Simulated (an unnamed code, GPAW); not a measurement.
# Second-order optical response of Ga2SeS (model structure)

Aim: the second-order susceptibility of Ga2SeS (model structure), which has no centre of inversion. The cell was made here by substitution or stacking, whether or not such a phase is known. The cell is first relaxed with the unnamed code.

Method: DFT, LDA, plane-wave PAW (GPAW data sets), scalar-relativistic, independent-particle second-harmonic generation, in GPAW 26.7.0.

This is a report of a sequence of runs, with most program output left out.

**1. Starting point**

The cell holds 4 atoms: 1 Se, 2 Ga and 1 S. Its edges and angles: a = 3.711 Å, b = 3.711 Å, c = 33.206 Å, α = 90.0°, β = 90.0°, γ = 60.0°. The S of the upper face replaced by Se in a single layer of GaS. Vacuum lies along c. The height across the vacuum is the one that the program set for its solve, not the one typed.

As a file:

```cif
data_structure
_symmetry_space_group_name_H-M 'P 1'
_symmetry_Int_Tables_number 1
_cell_length_a 3.7108
_cell_length_b 3.7108
_cell_length_c 33.2064
_cell_angle_alpha 90.000
_cell_angle_beta 90.000
_cell_angle_gamma 60.000
_cell_volume 395.99
loop_
_atom_site_label
_atom_site_type_symbol
_atom_site_fract_x
_atom_site_fract_y
_atom_site_fract_z
_atom_site_occupancy
Se1 Se 0.00000 0.00000 0.38051 1
Ga2 Ga 0.66667 0.66667 0.34747 1
Ga3 Ga 0.66667 0.66667 0.27192 1
S4 S 0.33333 0.33333 0.23887 1
```

**2. Relaxation**

The structure was built or cut out here, so it is relaxed before any spectrum is computed.

This step: DFT, LDA, plane-wave PAW, default files, scalar-relativistic, relaxation (unnamed code).

The input, input.yaml:

```yaml
crystal:
  lattice:
    - [3.7108056384, -5.8e-09, 0.0]
    - [1.8554028242, 3.2136519485, 0.0]
    - [0.0, 0.0, 20.56739631]
  atoms:
    - { symbol: Se, position: [0.0, 0.0, 0.61433657] }
    - { symbol: Ga, position: [0.6666666667, 0.6666666667, 0.56098839] }
    - { symbol: Ga, position: [0.6666666667, 0.6666666667, 0.43901161] }
    - { symbol: S, position: [0.3333333333, 0.3333333333, 0.38566343] }
  periodic: [true, true, false]
kpoints:
  mp_grid: { grid: [7, 7, 1] }
scf:
  occupations: { method: fermi_dirac, width: 0.05 }
hamiltonian:
  xc: lda
output:
  forces: true
  stress: true
relax:
  f_tol: 0.02
  max_steps: 50
  cell: {}
```

Started as:

```bash
> dft run input.yaml --threads 1 --pin off --max-ram 4096MiB --backend cpu --events-out ev --progress --plain --runs-dir out
```

Run time: 33 s. Hardware: 1 thread of Arm Neoverse V2, shared host; peak memory 0.46 GiB.

With the open boundary the program solves in a cell lengthened to 33.2 Å along the normal; volumes below are of that cell.

The steps of the relaxation:

```tsv
step	energy less that of the first step (eV)	largest force component (eV/Å)	volume (Å³)
1	0.0000	1.1264	395.99
2	-0.1239	0.1677	385.16
3	-0.1303	0.0773	380.71
4	-0.1310	0.0039	378.85
5*	-0.1303	0.0041	378.85
```

Relaxation steps marked * repeat the geometry before them on a plane-wave basis chosen anew for their cell, so energy and pressure can jump there.

Forces are held to the 6 operations that the run works with; a distortion that breaks them can't arise in this run.

```tsv
cell as run	before	after	change
a (Å)	3.711	3.630	-2.2 %
b (Å)	3.711	3.630	-2.2 %
```

The atoms that moved most (Å, along periodic axes as changes of fractional coordinates times the final cell, across vacuum about the mean position):

```tsv
atom	dx	dy	dz	length
Ga2	0.000	0.000	-0.096	0.096
S4	0.000	0.000	0.079	0.079
Ga3	0.000	0.000	0.013	0.013
```

The relaxed structure:

```
Se Ga S
1.0
     3.62959    0.00000    0.00000
     1.81480    3.14332    0.00000
     0.00000    0.00000   33.20642
Se Ga S
1 2 1
Direct
  0.00000 0.00000 0.38062
  0.66667 0.66667 0.34458
  0.66667 0.66667 0.27232
  0.33333 0.33333 0.24124
```

The relaxation ends with a largest force component of 0.0041 eV/Å.

**3. Ground state**

First the ground state: is it a metal or has it a gap?

This step: DFT, LDA, plane-wave PAW (GPAW data sets), scalar-relativistic, ground state (GPAW 26.7.0).

The cell differs from the one that the last finished run ended in (c 33.206 → 20.567 Å).

The input, gs.py:

```python
from ase import Atoms
from ase.dft.bandgap import bandgap
from gpaw import GPAW, PW, FermiDirac

atoms = Atoms(['Se', 'Ga', 'Ga', 'S'],
              cell=[[3.629593236629, -0.000000005679, 0.000000000000],
                    [1.814796623233, 3.143319945485, 0.000000000000],
                    [0.000000000000, 0.000000000000, 20.567396310000]],
              scaled_positions=[[1.000000000000, 0.000000000000, 0.612514997000],
                                [0.666666666667, 0.666666666667, 0.554324836600],
                                [0.666666666667, 0.666666666667, 0.437661226400],
                                [0.333333333333, 0.333333333333, 0.387485003000]],
              pbc=[True, True, False])
atoms.calc = GPAW(mode=PW(400), xc='LDA', kpts={'size': (7, 7, 1), 'gamma': True},
                  occupations=FermiDirac(0.05), maxiter=150, txt='gs.txt')
print('energy (eV)', atoms.get_potential_energy())
print('Fermi level (eV)', atoms.calc.get_fermi_level())
print('valence electrons', atoms.calc.get_number_of_electrons())
print('gap (eV)', bandgap(atoms.calc, output=None)[0])
print('direct gap (eV)', bandgap(atoms.calc, direct=True, output=None)[0])
atoms.calc.write('gs.gpw')
```

Started as:

```bash
> OMP_NUM_THREADS=1 python gs.py
```

Numbers from this step:

- energy: -18.20 eV
- Fermi energy: -1.246 eV
- gap on the k-mesh: 2.241 eV
- direct gap on the mesh: 2.366 eV
- electrons: 18

There is a gap, 2.24 eV on this mesh (points off the mesh can give less).

**4. Momentum matrix elements**

Second-order sums need momentum matrix elements between all pairs of bands on a mesh that isn't folded by the point group.

This step: DFT, LDA, plane-wave PAW (GPAW data sets), scalar-relativistic, bands at fixed density, momentum matrix elements (GPAW 26.7.0).

The input, nlo.py:

```python
from ase.dft.bandgap import bandgap
from gpaw import GPAW, FermiDirac
from gpaw.nlopt.matrixel import make_nlodata

calc = GPAW('gs.gpw').fixed_density(kpts={'size': (17, 17, 1), 'gamma': True}, nbands=31, convergence={'bands': 25},
                                    occupations=FermiDirac(0.001), symmetry={'point_group': False, 'time_reversal': True}, txt='nlo.txt')
print('gap (eV)', bandgap(calc, output=None)[0])
print('direct gap (eV)', bandgap(calc, direct=True, output=None)[0])
print('top band over the Fermi level (eV)', min(calc.get_eigenvalues(kpt=k)[24] for k in range(len(calc.get_ibz_k_points()))) - calc.get_fermi_level())
calc.write('nlo.gpw', mode='all')
make_nlodata('nlo.gpw', ni=0, nf=25).write('mml.npz')
```

Started as:

```bash
> OMP_NUM_THREADS=1 python nlo.py
```

**5. Second-harmonic generation**

The second-order response, which needs sums over three bands.

This step: DFT, LDA, plane-wave PAW (GPAW data sets), scalar-relativistic, independent-particle second-harmonic generation (GPAW 26.7.0).

The input, shg.py:

```python
import numpy as np
from gpaw.mpi import world
from gpaw.nlopt.basic import NLOData
from gpaw.nlopt.shg import get_shg

nlodata = NLOData.load('mml.npz', comm=world)
w = np.linspace(0.05, 6, 121)
for pol in ['xxy', 'xxz', 'zxx', 'zzz']:
    x = get_shg(nlodata, freqs=w, eta=0.1, pol=pol, eshift=0, gauge='lg', out_name=f'shg_{pol}.npy')
    np.savetxt(f'shg_{pol}.txt', np.c_[w, x[1].real * 1e12, x[1].imag * 1e12], fmt='%.5g', header='eV, Re and Im chi(2) in pm/V')
```

Started as:

```bash
> OMP_NUM_THREADS=1 python shg.py
```

Read-outs, printed or worked out from the files:

| Quantity | Value |
| --- | --- |
| largest chi(2) component at low energy | 10.14 nm pm/V |
| largest chi(2) at a resonance | 249.3 nm pm/V |

The |χ(2)(−2ω;ω,ω)| by pump photon energy; values in nm pm/V:

```tsv
pump photon energy (eV)	xxy	xxz	zxx	zzz
0.5	9.46	6.32	10.6	12.3
1.0	21.7	20.0	20.9	25.3
1.5	37.0	50.1	38.5	78.0
2.0	74.4	26.6	118	119
2.5	99.8	73.8	84.8	34.8
3.0	43.2	32.4	13.8	128
3.5	54.0	52.6	66.2	86.6
4.0	37.4	27.6	138	233
4.5	52.5	39.5	108	112
5.0	37.4	20.9	195	26.6
5.5	25.4	17.1	83.7	21.0
6.0	24.1	4.70	28.3	20.6
```

**6. Shift current**

The shift current is the intrinsic part of the bulk photovoltaic effect.

This step: DFT, LDA, plane-wave PAW (GPAW data sets), scalar-relativistic, independent-particle shift current (GPAW 26.7.0).

The input, shift.py:

```python
import numpy as np
from gpaw.mpi import world
from gpaw.nlopt.basic import NLOData
from gpaw.nlopt.shift import get_shift

nlodata = NLOData.load('mml.npz', comm=world)
w = np.linspace(0.0, 8, 121)
for pol in ['xxy', 'xxz', 'zxx', 'zzz']:
    x = get_shift(nlodata, freqs=w, eta=0.05, pol=pol, eshift=0, Etol=0.01, out_name=f'shift_{pol}.npy')
    np.savetxt(f'shift_{pol}.txt', np.c_[w, x[1].real * 1e6], fmt='%.5g', header='eV, sigma in uA/V^2')
```

Started as:

```bash
> OMP_NUM_THREADS=1 python shift.py
```

Read-outs, printed or worked out from the files:

```
largest shift conductivity in size : 66.20 nm uA/V²
```

The shift-current conductivity by photon energy; values in nm uA/V²:

```tsv
photon energy (eV)	xxy	xxz	zxx	zzz
0.00	0	0	0	0
0.25	-0.00169	0.0178	-0.00851	-0.00344
0.50	-0.00361	0.0379	-0.0177	-0.00719
0.75	-0.00604	0.0637	-0.0282	-0.0116
1.00	-0.00944	0.101	-0.0413	-0.0172
1.25	-0.0147	0.162	-0.0590	-0.0250
1.50	-0.0237	0.277	-0.0853	-0.0369
1.75	-0.0418	0.550	-0.131	-0.0571
2.00	-0.0898	1.50	-0.237	-0.100
2.25	-0.453	13.1	-0.969	-0.292
2.50	-0.870	11.7	-1.75	-2.21
2.75	-4.22	1.92	-7.47	-1.20
3.00	-4.90	0.0519	-6.44	-5.93
3.25	-4.08	6.25	-7.25	-9.60
3.50	-0.604	13.1	-3.97	-4.15
3.75	-2.06	7.76	-8.23	-1.82
4.00	-6.14	6.66	-20.6	-6.14
4.25	0.541	-5.89	-23.3	-0.996
4.50	-1.76	-0.524	-20.3	0.875
4.75	5.86	5.66	4.99	-1.96
5.00	19.4	-26.4	-0.390	-3.16
5.25	-6.11	-0.689	-10.9	4.73
5.50	15.0	-17.1	-1.26	0.586
5.75	-6.08	3.81	12.2	15.8
6.00	-1.02	-3.23	9.96	4.37
6.25	-1.83	-4.77	14.9	-4.18
6.50	7.40	-10.3	6.30	2.36
6.75	-6.15	0.0547	3.96	-1.32
7.00	2.59	4.54	3.74	-5.05
7.25	18.4	8.42	9.26	-1.73
7.50	-2.44	17.9	5.76	10.7
7.75	-11.9	12.0	2.81	11.1
8.00	5.25	0.513	2.46	7.89
```

**7. Scissors in SHG of 1 eV**

The gap is opened by hand; the transitions move up and the static response falls.

This step: DFT, LDA, plane-wave PAW (GPAW data sets), scalar-relativistic, independent-particle second-harmonic generation (GPAW 26.7.0).

The input, shg.py:

```python
import numpy as np
from gpaw.mpi import world
from gpaw.nlopt.basic import NLOData
from gpaw.nlopt.shg import get_shg

nlodata = NLOData.load('mml.npz', comm=world)
w = np.linspace(0.05, 6, 121)
for pol in ['xxy', 'xxz']:
    x = get_shg(nlodata, freqs=w, eta=0.05, pol=pol, eshift=1, gauge='lg', out_name=f'shg_{pol}.npy')
    np.savetxt(f'shg_{pol}.txt', np.c_[w, x[1].real * 1e12, x[1].imag * 1e12], fmt='%.5g', header='eV, Re and Im chi(2) in pm/V')
```

Started as:

```bash
> OMP_NUM_THREADS=1 python shg.py
```

Read-outs, printed or worked out from the files:

- largest chi(2) component at low energy: 3.710 nm pm/V
- largest chi(2) at a resonance: 195.2 nm pm/V

|χ(2)(−2ω;ω,ω)| against pump photon energy; values in nm pm/V:

```tsv
pump photon energy (eV)	xxy	xxz
0.2	3.78	1.84
0.4	4.00	2.03
0.6	4.41	2.39
0.8	5.09	3.00
1.0	6.20	4.03
1.2	8.15	5.92
1.4	12.1	10.1
1.6	24.7	24.9
1.8	32.9	36.3
2.0	29.4	36.8
2.2	29.6	48.7
2.4	59.6	53.7
2.6	52.5	63.4
2.8	122	126
3.0	73.8	77.4
3.2	73.3	60.9
3.4	77.5	35.5
3.6	45.6	29.2
3.8	31.5	22.0
4.0	122	20.8
4.2	117	32.7
4.4	62.1	61.2
4.6	12.5	46.7
4.8	22.2	18.3
5.0	55.2	22.8
5.2	76.1	3.89
5.4	15.5	14.4
5.6	40.7	23.6
5.8	55.4	7.97
6.0	28.5	13.8
```

The low-energy χ(2) xxy goes from 7.68 to 3.71 nm pm/V.

**8. Summary of results**

* largest chi(2) component at low energy (second-harmonic generation, zzz): 10.1 nm pm/V
* largest shift conductivity in size (shift current): 66.2 nm uA/V²
* largest chi(2) component at low energy (scissors in SHG of 1 eV, xxy): 3.71 nm pm/V

What this shows: χ(2) at low energy, read on the largest component that both runs hold, moves in “scissors in SHG of 1 eV” (-52 %). The largest component at low energy is 10.1 nm pm/V; the highest resonance of the components run reaches 249 nm pm/V on the program's fine grid, a height that hangs on mesh and broadening. Heights and fine structure depend on the k-mesh and the broadening typed. These are independent-particle sums without local fields or excitons; the scissors shift is typed, and χ(2) falls as the gap grows. The scripts print values over the cell's volume; the tables give them times the cell height, 2.06 nm. Far below the gap xxz and zxx should agree (Kleinman symmetry); they don't here, so these values are doubtful. Besides steps told in other documents, this task had 1 step that the program refused or didn't finish; those not told in a step above aren't shown.

[Machine, clock and banner lines and Python warnings are left out of the logs.]

[Logs are printed without paths, hosts, clocks, repeated set-up lines and the standing remarks that a program may print on its own settings, such as how far it seeks lower states.]

[Hosts, paths, dates, database ids (printed as entryN), source tags and the programs' standing remarks are cut or masked in the printed files.]
